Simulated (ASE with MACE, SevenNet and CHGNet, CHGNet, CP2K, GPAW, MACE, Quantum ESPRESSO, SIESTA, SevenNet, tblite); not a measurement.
**Running BPO4 (I-4) (96 atoms) with machine-learned potentials**

Wanted: machine-learned potentials inputs and outputs for BPO4 (I-4) (96 atoms), checked against a plane-wave reference.

Calculated with ASE with MACE, SevenNet and CHGNet; the method is named at each step.

The database entry behind the starting cell is an old determination (1934), so it need not match the best structure at ambient conditions.

## 1. The structure

The cell holds 96 atoms: 16 B, 16 P and 64 O. Its edges and angles: a = 8.664 Å, b = 8.664 Å, c = 13.280 Å, α = 90.0°, β = 90.0°, γ = 90.0°. It derives from BPO4 (I-4), repeated 2×2×2. BPO4, space group I-4, structure from the Crystallography Open Database, 2 x 2 x 2 conventional cells; every coordinate displaced by a Gaussian of 0.01 Å. Then every atom was moved at random, 0.02 Å r.m.s. a Cartesian component.

The yardstick, on the same geometry:

* method: Kohn-Sham DFT, PBE, SSSP efficiency 1.3.0 pseudopotentials, plane waves (Quantum ESPRESSO 7.5); sssp-pbe-1.3.0-efficiency, cutoffs 60/480 Ry, Γ point
* r.m.s. force component: 1.295 eV/Å
* longest force: 7.436 eV/Å
* pressure: 9.621 GPa
* gap (highest filled to lowest empty level): 7.168 eV
* time: 4.9 min on 4 MPI ranks of Arm Neoverse N1, shared host
* CPU time: 19 min

## 2. MACE MP-0b2 small potential

Method: machine-learned interatomic potential MACE MP-0b2 small, trained on PBE(+U) plane-wave data.

run.py

```python
import numpy as np
from ase.io import read
import mlip  # loads the published weights by name

atoms = read("structure.xyz")
atoms.calc = mlip.calc("mace-mp-0b2-small")
energy = atoms.get_potential_energy()
forces = atoms.get_forces()
print(f"energy {energy:.6f} eV")
print("forces (eV/A)")
for i, (a, f) in enumerate(zip(atoms, forces)):
    print(f"{i:4d} {a.symbol:2s} {f[0]:10.5f} {f[1]:10.5f} {f[2]:10.5f}")
stress = -atoms.get_stress(voigt=False) * 160.21766
print("stress (GPa, compression positive)")
for row in stress:
    print(" ".join(f"{x:10.4f}" for x in row))
```

structure.xyz

```xyz
96
Lattice="8.66400 0.00000 0.00000 0.00000 8.66400 0.00000 0.00000 0.00000 13.28000" Properties=species:S:1:pos:R:3 pbc="T T T"
B 0.01923 2.16141 1.67262
B 2.16635 8.63012 4.94547
P 8.65291 0.00182 13.25902
P 2.20854 2.15985 3.34696
O 0.55311 1.09860 0.86214
O 3.72708 3.22145 0.88073
O 1.10076 3.72283 5.74320
O 3.23973 0.58855 5.81930
O 2.79648 3.26217 4.19688
O 1.58439 1.00156 4.15983
O 3.30211 1.58413 2.48774
O 1.04462 2.81597 2.40434
B 0.00295 2.12840 8.28353
B 2.17657 0.01265 11.60194
P 8.65603 8.65326 6.63163
P 2.21201 2.20040 9.94752
O 0.57720 1.10509 7.46509
O 3.71088 3.18073 7.52724
O 1.13031 3.75541 12.37019
O 3.20837 0.62147 12.42649
O 2.80142 3.31103 10.77353
O 1.55337 1.03829 10.81696
O 3.31511 1.57052 9.11340
O 0.99731 2.74822 9.08259
B 8.65664 6.48717 1.68364
B 2.18619 4.32368 4.98093
P 8.64078 4.34846 13.27296
P 2.16834 6.49670 3.30486
O 0.57390 5.44220 0.85975
O 3.74909 7.56220 0.83186
O 1.08681 8.08689 5.81385
O 3.18125 4.93034 5.73683
O 2.76130 7.66946 4.19728
O 1.59452 5.41422 4.20617
O 3.29397 5.94203 2.48017
O 1.02339 7.11973 2.45189
B 0.00477 6.51619 8.29469
B 2.18610 4.36518 11.63076
P 0.00858 4.32845 6.63827
P 2.15205 6.47565 9.94778
O 0.60865 5.47218 7.49430
O 3.73141 7.55717 7.52259
O 1.08941 8.07935 12.40432
O 3.21764 4.91058 12.37908
O 2.76884 7.60491 10.83914
O 1.52980 5.34370 10.83143
O 3.28470 5.86778 9.12150
O 1.03448 7.09486 9.10742
B 4.34950 2.17657 1.67036
B 6.47911 8.66010 4.98279
P 4.34863 8.65490 13.27137
P 6.45988 2.19208 3.36210
O 4.94342 1.09478 0.88604
O 8.06731 3.23618 0.89401
O 5.45312 3.73210 5.78012
O 7.54790 0.61142 5.76644
[... 36 atom lines left out ...]
O 7.07771 7.64815 10.85042
O 5.87281 5.40270 10.84192
O 7.64962 5.89282 9.10317
O 5.36007 7.11505 9.08193
```

On the command line:

```sh
$ OMP_NUM_THREADS=1 python run.py > output.txt
```

Output:

```text
energy -725.718278 eV
forces (eV/A)
   0 B    -0.74785    0.28790   -0.10690
   1 B    -1.16182    1.32421    1.91355
   2 P    -1.39172   -0.48926    0.66553
   3 P    -3.06366    0.08631   -1.75623
   4 O     0.95312    0.11095   -0.31427
   5 O     0.03938    0.51775   -0.67349
   6 O     0.29000   -0.26606    0.32221
   7 O    -4.23765    2.04848   -2.86344
   8 O     0.39040    0.51250    0.05729
   9 O    -0.53577    1.59321   -0.75568
  10 O     0.17993   -0.91442   -0.13615
  11 O     2.91607   -0.65155    2.71258
  12 B     0.09105    0.55963   -0.05858
  13 B    -0.22646   -0.02448    0.28387
  14 P    -1.65935    1.03156   -0.11095
  15 P    -2.99353   -1.35016   -0.10176
  16 O     0.84663    0.29925    0.28246
  17 O    -0.20707    2.53466   -2.22185
  18 O    -1.85332   -0.68714    2.08321
  19 O     0.74281    0.02829    0.55292
  20 O     0.37847    0.26214    0.04366
  21 O     0.43109    1.65576   -1.41274
  22 O    -0.89007   -1.03669    0.66924
  23 O     2.99550    0.23744    1.92711
[...]
88 O    -0.34292   -1.02817   -1.04952
  89 O    -1.27936   -0.06734    0.17825
  90 O    -0.19970   -0.89918    0.22728
  91 O    -0.69711    1.13662   -0.13798
  92 O     1.38404   -3.18983   -2.75104
  93 O     0.18031    0.86873   -1.11461
  94 O    -1.02235   -0.25999    0.96215
  95 O     2.22860    0.01843    1.84455
stress (GPa, compression positive)
    8.9012    -0.5084     0.3352
   -0.5084     8.4052     1.7149
    0.3352     1.7149     8.1821
```

Banners, paths, timers and routine set-up lines are dropped from the logs unmarked, and long logs keep their key lines alone; longer cuts are marked.

Numbers from this run, and their distance from the reference:

```
r.m.s. force component                  : 1.301 eV/Å
r.m.s. difference of force components   : 197.4 meV/Å
longest difference of force vectors     : 753.9 meV/Å
force difference over r.m.s. force      : 15.24 %
slope of forces against the reference's : 0.993
correlation of force components         : 0.9885
pressure                                : 8.496 GPa
pressure difference                     : -1.125 GPa
```

Length of the force difference by element (eV/Å):

| element | atoms | mean | most |
| --- | --- | --- | --- |
| B | 16 | 0.10 | 0.17 |
| O | 64 | 0.38 | 0.75 |
| P | 16 | 0.23 | 0.49 |

The surroundings of B61, picked at random, nearest first, numbered as they follow in the input and with coordinates relative to it.

| atom | x | y | z | distance (Å) | bonds | Fx | Fy | Fz (eV/Å) |
| --- | --- | --- | --- | --- | --- | --- | --- | --- |
| B61 | 0.00 | 0.00 | 0.00 | 0.00 | 4 | -0.19 | -0.17 | -1.02 |
| O72 | 1.02 | 0.59 | 0.75 | 1.40 | 2 | 1.82 | 1.48 | 1.72 |
| O23 | -1.02 | -0.58 | 0.80 | 1.42 | 2 | -0.89 | -1.04 | 0.67 |
| O65 | 0.61 | -1.04 | -0.78 | 1.44 | 2 | -0.02 | -1.39 | -1.68 |
| O18 | -0.63 | 1.03 | -0.79 | 1.44 | 2 | -0.21 | 2.53 | -2.22 |
| P16 | -2.13 | 0.05 | 1.64 | 2.68 | 4 | -2.99 | -1.35 | -0.10 |
| P64 | 2.14 | 0.03 | 1.63 | 2.69 | 4 | 0.13 | -1.20 | 0.97 |
| P63 | -0.05 | -2.12 | -1.70 | 2.72 | 4 | 5.26 | -2.25 | 3.96 |
| P87 | -0.04 | 2.22 | -1.69 | 2.78 | 4 | 1.07 | -1.85 | 1.25 |

Atoms are counted from 1 here, from 0 in the log.

Forces lie 15 % from the reference's.

## 3. SevenNet l3i5 potential

Method: machine-learned interatomic potential SevenNet l3i5, trained on PBE(+U) plane-wave data.

run.py: that of step 2 with these lines changed.

```diff
@@ -5,3 +5,3 @@
 atoms = read("structure.xyz")
-atoms.calc = mlip.calc("mace-mp-0b2-small")
+atoms.calc = mlip.calc("7net-l3i5")
 energy = atoms.get_potential_energy()
```

structure.xyz is that of step 2.

Output:

```text
energy -726.795288 eV
forces (eV/A)
   0 B    -0.73493    0.21355   -0.20926
   1 B    -1.01023    1.27107    1.89167
   2 P    -1.31397   -0.42676    0.57058
   3 P    -3.15431    0.15020   -1.74132
   4 O     0.97242    0.21094   -0.19109
   5 O     0.05412    0.49337   -0.66586
   6 O     0.29247   -0.22862    0.27615
   7 O    -4.19547    2.03471   -2.86009
   8 O     0.37301    0.51843    0.03063
   9 O    -0.51550    1.58315   -0.76157
  10 O     0.23416   -0.93939   -0.20434
  11 O     2.88979   -0.70334    2.73930
  12 B     0.10029    0.50617   -0.00727
  13 B    -0.27981   -0.01248    0.23469
  14 P    -1.58754    1.08774    0.00884
  15 P    -3.06077   -1.39591   -0.08049
  16 O     0.82877    0.34505    0.31571
  17 O    -0.17295    2.51315   -2.23484
  18 O    -1.76520   -0.59066    2.03457
  19 O     0.72802    0.03123    0.55131
  20 O     0.42468    0.33002    0.11336
  21 O     0.47232    1.63808   -1.38303
  22 O    -0.75378   -1.00718    0.51986
  23 O     2.91615    0.20731    1.87109
[...]
88 O    -0.33803   -0.98524   -1.01701
  89 O    -1.26101   -0.13877    0.19538
  90 O    -0.16760   -0.87560    0.20033
  91 O    -0.73568    1.12588   -0.16187
  92 O     1.25978   -3.03295   -2.65645
  93 O     0.17602    0.81485   -1.08906
  94 O    -1.00104   -0.24627    0.91372
  95 O     2.15280   -0.00808    1.78441
stress (GPa, compression positive)
    9.1549    -0.5068     0.2459
   -0.5068     8.6521     1.6873
    0.2459     1.6873     7.6915
```

Numbers from this run, and their distance from the reference:

| Property | Result |
| --- | --- |
| r.m.s. force component | 1.268 eV/Å |
| r.m.s. difference of force components | 166 meV/Å |
| longest difference of force vectors | 791.9 meV/Å |
| force difference over r.m.s. force | 12.82 % |
| slope of forces against the reference's | 0.9714 |
| correlation of force components | 0.9918 |
| pressure | 8.499 GPa |
| pressure difference | -1.122 GPa |

Against the first run (15 %), the force difference from the reference is 13 %.

## 4. CHGNet 0.3.0 potential

Method: machine-learned interatomic potential CHGNet 0.3.0, trained on PBE(+U) plane-wave data.

run.py: that of step 3 with these lines changed.

```diff
@@ -5,3 +5,3 @@
 atoms = read("structure.xyz")
-atoms.calc = mlip.calc("7net-l3i5")
+atoms.calc = mlip.calc("chgnet-0.3.0")
 energy = atoms.get_potential_energy()
```

structure.xyz is that of step 3.

Output:

```text
CHGNet v0.3.0 initialized with 412,525 parameters
CHGNet will run on cpu
energy -770.339233 eV
forces (eV/A)
   0 B    -0.57242    0.17938   -0.09405
   1 B    -0.97670    0.98747    1.52600
   2 P    -1.36792   -0.46412    0.55194
   3 P    -3.02195    0.14263   -1.67564
   4 O     0.99389    0.12784   -0.21161
   5 O    -0.04348    0.54804   -0.62662
   6 O     0.22584   -0.36259    0.25281
   7 O    -3.96039    2.04492   -2.67234
   8 O     0.44044    0.47558    0.09440
   9 O    -0.53823    1.50907   -0.65993
  10 O     0.12989   -0.99903   -0.16269
  11 O     2.77334   -0.57153    2.58352
  12 B     0.11627    0.36048    0.01060
  13 B    -0.19800    0.00600    0.18927
  14 P    -1.62713    0.98714   -0.08311
  15 P    -2.99096   -1.31835   -0.12937
  16 O     0.88576    0.34286    0.31851
  17 O    -0.17571    2.47898   -2.16312
  18 O    -1.72037   -0.68661    1.92173
  19 O     0.69450    0.08141    0.51705
  20 O     0.49170    0.30547    0.11544
  21 O     0.37114    1.55856   -1.30259
  22 O    -0.78979   -1.05962    0.52014
  23 O     2.82737    0.25932    1.82491
[...]
88 O    -0.22751   -1.03649   -0.99046
  89 O    -1.25091   -0.15394    0.21930
  90 O    -0.13321   -0.90478    0.14700
  91 O    -0.73526    1.19001   -0.20290
  92 O     1.23346   -2.86059   -2.46396
  93 O     0.09575    0.90602   -1.06451
  94 O    -0.99583   -0.27733    0.88840
  95 O     2.14124   -0.01085    1.72689
stress (GPa, compression positive)
    9.2487    -0.4876     0.2355
   -0.4876     8.7669     1.6095
    0.2355     1.6095     7.7773
```

Compared with the plane-wave run:

```
r.m.s. force component                  : 1.213 eV/Å
r.m.s. difference of force components   : 196.7 meV/Å
longest difference of force vectors     : 1078 meV/Å
force difference over r.m.s. force      : 15.19 %
slope of forces against the reference's : 0.9269
correlation of force components         : 0.9898
pressure                                : 8.598 GPa
pressure difference                     : -1.024 GPa
```

Against the first run (15 %), the force difference from the reference is 15 %.

## 5. All runs compared

Differences are against the plane-wave reference, forces as r.m.s. over components; share is that over the reference's r.m.s. force, slope the least-squares factor from reference forces to these. Total energies of different programs have different zeros and aren't compared.

| run | Δ force, r.m.s. (meV/Å) | share (%) | slope | Δ pressure (GPa) | cores | CPU time | memory (GiB) |
| --- | --- | --- | --- | --- | --- | --- | --- |
| reference | - | - | - | - | 4 | 19 min | 3.1 |
| MACE MP-0b2 small potential | 197 | 15.2 | 0.993 | -1.13 | - | - | - |
| SevenNet l3i5 potential | 166 | 12.8 | 0.971 | -1.12 | - | - | - |
| CHGNet 0.3.0 potential | 197 | 15.2 | 0.927 | -1.02 | - | - | - |

CPU time is summed over cores on a shared host, where runs went side by side, so it is rough. Memory under MPI is the largest rank's times the ranks.

A second geometry, displaced anew (every atom was moved at random, 0.08 Å r.m.s. a Cartesian component), gives an energy difference that all programs can be tested on. The reference puts it at 376.9 meV/atom.

| run | energy less the first geometry's (meV/atom) | error (meV/atom) | force share at the second geometry (%) |
| --- | --- | --- | --- |
| MACE MP-0b2 small potential | 363.9 | -13.0 | 7.90 |
| SevenNet l3i5 potential | 359.7 | -17.2 | 8.79 |
| CHGNet 0.3.0 potential | 346.8 | -30.1 | 9.78 |

## 6. What came out

| Property | Result |
| --- | --- |
| nearest in forces | SevenNet l3i5 potential, 13 % |

**Reading.** Machine-learned potentials differ by 13 % (SevenNet l3i5 potential) to 15 % (MACE MP-0b2 small potential); they were trained on other programs' data. The energy difference between the two geometries, 377 meV/atom in the reference, is met best by MACE MP-0b2 small potential (-13) and worst by CHGNet 0.3.0 potential (-30.1). The reference's pressure holds the uncorrected Pulay stress of its 60 Ry basis, so small pressure differences, and their order, may be the reference's own error. In our tests on small cells the SSSP efficiency potentials stood apart from two norm-conserving sets, for C–F bonds most and for P–O bonds less, so differences between them and other runs here needn't be the other run's error. Machine-learned potentials mimic data converged in k, so the reference's own k-point error enters their differences. The published positions, changed by the recipe (random displacements or longer bonds to H), lie far from the minimum at this level of theory. The reference's pressure of 9.6 GPa belongs to a cell and atoms that aren't relaxed at this level. The electronic-structure runs sample only Γ, in a cell whose shortest periodic width is 9 Å.

[Also dropped from logs without a mark: logging warnings of Python, and SIESTA's first energy breakdown and zero terms.]

[Logs are printed without paths, hosts, clocks, repeated set-up lines and the standing remarks that a program may print on its own settings, such as how far it seeks lower states.]

[Hosts, paths, dates, database ids (printed as entryN), source tags and the programs' standing remarks are cut or masked in the printed files.]
